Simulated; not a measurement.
# Angle-resolved view of trilayer Nb2CS2, part 3 of 4

How far below the vacuum do the levels of trilayer Nb2CS2 lie, and where along the normal do they sit?

DFT, PBEsol, plane-wave PAW, default files, scalar-relativistic.

So far, work function, upper face (eV): step 3 (relaxation) 5.87.

### Step 4. Layer-resolved bands, DOS and potential (continued)

Maxima picked by a test of local sharpness, so broad peaks and shoulders can be missing; peaks within 0.45 eV of a curve's cut are left out. Valence peaks, by row:

```
photon energy (eV)  binding energy (eV)  height (% of the maximum within 13 eV)  main shell  its share (%)
              21.2                 4.35                                     100       Nb 4d          64.92
              21.2                 2.45                                   66.33       Nb 4d           65.7
                60                12.45                                   48.27        S 3s          81.75
                60                11.05                                   42.06        C 2s          69.92
                60                 4.35                                     100        C 2p           38.7
                60                 2.35                                   81.26        S 3p          66.52
              1487                 12.5                                     100        S 3s           85.3
              1487                 11.1                                   41.95        S 3s          34.43
              1487                 4.35                                   87.39       Nb 4d           71.4
              1487                 2.45                                   80.43       Nb 4d          52.36
              5415                 12.5                                     100        S 3s          92.14
              5415                 4.35                                   32.15       Nb 4d          61.72
              5415                 2.45                                   31.51       Nb 4d          42.55
              9252                 12.5                                     100        S 3s          92.79
              9252                  4.4                                   20.97       Nb 4d          51.38
              9252                 2.45                                   21.54       Nb 4d          33.99
```

The planar mean, electrostatic potential oscillates, so the rows of the table below give means over windows of 2 Å about each position, cut where the curve ends. Its maxima inside the range that stand out by 2 % of the span (Å: eV): 8.6: -5.60, 10.9: -9.65, 12.8: -5.75, 14.8: 4.18, 16.8: -5.79, 19.2: -9.50, 21.0: -5.79, 23.0: 4.18, 24.9: -5.75, 26.9: -9.65, 29.2: -5.60. Its minima: 8.1: -7.37, 9.6: -18.7, 11.8: -18.6, 13.3: -7.44, 16.2: -7.41, 17.7: -18.7, 20.1: -18.7, 21.6: -7.41, 24.5: -7.44, 26.0: -18.6, 28.2: -18.7, 29.7: -7.37.

From the Fermi level. Table of planar mean, electrostatic potential by z; means over each step:

```
z (Å)  planar mean, electrostatic potential (eV)
    0                                       5.64
    2                                       5.64
    4                                       5.64
    6                                       5.21
    8                                      -5.18
   10                                      -13.2
   12                                      -12.4
   14                                      -2.07
   16                                      -4.10
   18                                      -13.1
   20                                      -12.7
   22                                      -2.98
   24                                      -3.15
   26                                      -12.8
   28                                      -13.1
   30                                      -3.89
   32                                       5.43
   34                                       5.64
   36                                       5.64
```

Shapes are the site's partial DOS without matrix elements, which overweights lines from ligand s bands. Table of intensity by emission energy less the core level's binding energy, zero at the Fermi level; read off at these points; 7 of 10 lines; values in % of the unpolarised maximum:

```
emission energy less the core level's binding energy (eV)  S K-beta  S K-beta, E along x  S K-beta, E along y  S K-beta, E along z  S L2,3  Nb L-beta2     C K
                                                   -15.50     0.403                0.394                0.394                0.421    1.40        3.18  0.0701
                                                   -15.00     0.478                0.468                0.468                0.497    2.21        3.98  0.0822
                                                   -14.50     0.607                0.599                0.599                0.625    4.31        5.20   0.105
                                                   -14.00     0.879                0.879                0.879                0.879    12.1        7.15   0.172
                                                   -13.50      1.40                 1.40                 1.40                 1.40    29.3        10.2   0.346
                                                   -13.00      2.07                 1.98                 1.98                 2.25    58.8        14.4   0.556
                                                   -12.50      2.33                 1.99                 1.99                 3.01    98.0        17.9   0.543
                                                   -12.00      1.73                 1.41                 1.41                 2.38    48.1        19.0   0.305
                                                   -11.50      1.36                 1.17                 1.17                 1.74    12.9        19.5   0.282
                                                   -11.00      1.37                 1.25                 1.25                 1.61    13.1        19.6   0.454
                                                   -10.50      1.28                 1.23                 1.23                 1.37    5.27        16.6   0.287
                                                   -10.00      1.32                 1.29                 1.29                 1.37    2.10        12.9   0.284
                                                    -9.50      1.50                 1.48                 1.48                 1.53    1.30        11.0   0.337
                                                    -9.00      1.80                 1.79                 1.79                 1.82   0.921        10.6   0.425
                                                    -8.50      2.27                 2.26                 2.26                 2.28   0.703        11.6   0.566
                                                    -8.00      3.01                 3.01                 3.01                 3.01   0.570        13.9   0.810
                                                    -7.50      4.38                 4.39                 4.39                 4.36   0.498        18.2    1.33
                                                    -7.00      7.54                 7.57                 7.57                 7.48   0.541        25.8    3.34
                                                    -6.50      14.6                 14.5                 14.5                 14.8    1.26        37.3    14.1
                                                    -6.00      25.1                 24.2                 24.2                 26.8    2.71        51.8    29.0
                                                    -5.50      43.0                 44.9                 44.9                 39.1    3.20        67.8    37.7
                                                    -5.00      57.8                 62.5                 62.5                 48.4    2.96        84.3    48.7
                                                    -4.50      64.6                 68.9                 68.9                 55.9    3.20        97.4    93.8
                                                    -4.00      65.7                 65.8                 65.8                 65.5    2.88        99.1    72.9
                                                    -3.50      69.4                 66.5                 66.5                 75.1    3.08        92.7    30.9
                                                    -3.00      82.1                 76.4                 76.4                 93.3    4.25        86.4    13.8
                                                    -2.50      99.0                 92.0                 92.0                  113    5.72        81.2    13.9
                                                    -2.42      99.9                 92.6                 92.6                  114    5.79        80.1    13.9
                                                    -2.33      99.8                 92.3                 92.3                  115    5.86        78.7    14.0
                                                    -2.00      91.2                 83.5                 83.5                  107    4.86        72.6    14.8
                                                    -1.50      62.2                 60.2                 60.2                 66.2    1.62        62.5    12.6
                                                    -1.00      42.9                 42.2                 42.2                 44.1   0.909        54.1    13.0
                                                    -0.50      28.1                 26.2                 26.2                 31.6   0.704        44.9    9.42
                                                     0.00      15.2                 14.4                 14.4                 15.8   0.226        32.6    4.60
                                                     0.50      6.73                 6.38                 6.38                 7.09  0.0989        21.4   0.529
                                                     1.00      4.04                 3.85                 3.85                 4.32  0.0830        14.3   0.340
```

Window up to 1.8 eV. Shell moments, by row:

```
element  shell  occupied states an atom  centre of occupied part (eV)  rms width of occupied part (eV)  centre up to the window's top (eV)  rms width up to the window's top (eV)
      S     3s                    1.738                        -11.61                            2.871                              -11.51                                  3.083
      S     3p                    4.282                        -3.261                            1.747                              -2.958                                  1.997
     Nb     5s                   0.5092                        -9.411                            3.927                              -9.143                                  4.226
     Nb    5p*                   0.2631                        -5.172                            3.652                              -4.237                                  4.066
     Nb     4d                    4.013                        -4.422                            3.083                              -2.973                                  3.631
      C     2s                    1.232                        -10.43                            2.236                              -10.31                                  2.494
      C     2p                    3.147                        -4.216                            1.498                              -3.795                                  2.039
```

Shapes are the site's partial DOS without matrix elements, which overweights lines from ligand s bands. Emission peaks, by row:

```
               line  energy (eV)  height (%)
           S K-beta        -4.25       66.28
           S K-beta         -2.4         100
S K-beta, E along x         -4.4       69.58
S K-beta, E along x         -2.4       92.71
S K-beta, E along y         -4.4       69.58
S K-beta, E along y         -2.4       92.71
S K-beta, E along z         -2.3       114.9
             S L2,3       -12.45         100
             S L2,3        -11.1       13.61
             S L2,3         -2.3       5.882
         Nb L-beta2        -11.2       19.89
         Nb L-beta2         -4.2         100
                C K         -4.4         100
                C K        -1.95       14.85
                C K        -1.15       14.92
                C K         -0.6        10.6
                C K         -0.1       5.915
     C K, E along x         -5.6       42.71
     C K, E along x         -4.4       125.4
     C K, E along x           -2       13.01
     C K, E along x        -1.15       19.13
     C K, E along x         -0.6       14.19
     C K, E along x         -0.1       7.583
     C K, E along y         -5.6       42.71
     C K, E along y         -4.4       125.4
     C K, E along y           -2       13.01
     C K, E along y        -1.15       19.13
     C K, E along y         -0.6       14.19
     C K, E along y         -0.1       7.583
     C K, E along z        -5.85       27.82
     C K, E along z        -4.85       54.96
     C K, E along z           -4       104.5
     C K, E along z         -2.6       19.93
     C K, E along z        -1.95       18.71
```

Recipe: projected DOS times atomic cross section and asymmetry factor (unpolarised light, 54.7° from the beam), occupied states only, Fermi edge at 20 K, a Lorentzian width of 0.2 eV growing by 0.03 eV per eV of binding energy, and a resolution of 0.6 eV. Each atom is damped by exp[−depth/(λ cos θ)], θ = 30° from the normal, λ from the universal curve. Curves are cut 10 eV under the photon energy, above any shell that the free atom's threshold puts out of reach, or at the lower edge of the window: 11.2 eV at 21.2 eV, 15.9 eV at 60 eV, 15.9 eV at 1486.7 eV, 15.9 eV at 5414.7 eV and 15.9 eV at 9251.7 eV. A star in tables and legends marks shells that hold the states left over by the projection (0.8 % of the filled ones), a stand-in for orbitals that the files don't project on. Matrix elements of the solid and inelastic losses aren't modelled, nor non-dipole terms, which matter above 3 keV.

How the area divides among the shells (%):

```
shell  21.2 eV  60 eV  1486.7 eV  5414.7 eV  9251.7 eV
 S 3s      0.0   15.6       29.9       54.8       63.9
 S 3p     16.9   36.2       19.2       11.0        7.8
Nb 5s      0.0    0.4        1.8        6.0        9.4
Nb 4d     66.9   20.7       45.2       24.4       15.4
 C 2s      1.0    8.4        3.3        3.0        2.8
 C 2p     15.1   18.7        0.3        0.1        0.0
```

Cross sections used, in Mb an electron:

```
shell  21.2 eV  60 eV  1486.7 eV  5414.7 eV  9251.7 eV
 S 3s        -   0.19     9.8e-4     4.3e-5     1.0e-5
 S 3p      1.1   0.18     2.5e-4     3.5e-6     5.0e-7
Nb 5s    0.024  0.022     2.0e-4     1.6e-5     5.1e-6
Nb 4d      5.1   0.14     6.5e-4     8.3e-6     1.1e-6
 C 2s     0.58   0.38     3.1e-4     6.8e-6     1.3e-6
 C 2p      2.7   0.33     9.8e-6     5.9e-8     6.5e-9
```

Regions along c: top from 27.7 to 33.9 Å, middle from 16.7 to 21.1 Å.

States with weight above 0.08 nearest the zero at K of the zone, within the window kept, -6.8 to 2.0 eV (levels that the program groups as degenerate share a row):

```
E (eV)  weight, total  weight, top  weight, middle
 -3.37           2.00         0.76            0.00
 -3.22           2.00         0.95            0.00
 -2.76           2.00         0.02            0.42
 -2.73           2.00         0.02            0.46
  0.55           1.00         0.09            0.35
  0.73           1.00         0.20            0.01
  0.82           2.00         0.40            0.06
  0.82           2.00         0.32            0.02
  0.87           2.00         0.02            1.67
  0.97           1.00         0.13            0.37
```

States with weight above 0.08 nearest the zero at Γ of the zone, within the window kept, -6.8 to 2.0 eV (levels that the program groups as degenerate share a row):

```
E (eV)  weight, total  weight, top  weight, middle
 -0.87           2.00         0.34            0.12
 -0.87           2.00         0.37            0.00
 -0.84           1.00         0.14            0.19
 -0.82           2.00         0.03            1.68
 -0.18           1.00         0.15            0.25
 -0.14           2.00         0.21            0.33
 -0.04           2.00         0.43            0.01
  0.03           2.00         0.23            0.29
  0.15           1.00         0.12            0.07
  0.39           1.00         0.03            0.44
```

The largest force component on a free atom is 0.274 eV/Å. The relaxation held a dispersion term that this run leaves out, so the two needn't agree; the term doesn't enter the levels. The work function differs by 0.23 eV from that of the relaxation's coarser mesh, a measure of the mesh error. At the Fermi level the DOS is 5.10 states/eV a cell, and on the broadened curves Nb 4d holds 51 % of the total there.

The run (SCF, states at listed k-points and DOS, PBEsol, Nb2CS2, 15 atoms, k-mesh 12×12×1, cutoff 420 eV) took 21 s on 4 threads of Arm Neoverse V2, shared host.

(Continued in part 4 of 4.)

[Logs are printed without paths, hosts, clocks, repeated set-up lines and the standing remarks that a program may print on its own settings, such as how far it seeks lower states.]

[Hosts, paths, dates, database ids (printed as entryN), source tags and the programs' standing remarks are cut or masked in the printed files.]

[Maps of the electrostatic potential energy from the program leave out the sawtooth potential of an applied field or a dipole correction, so their vacuum need not be flat; work functions include it.]
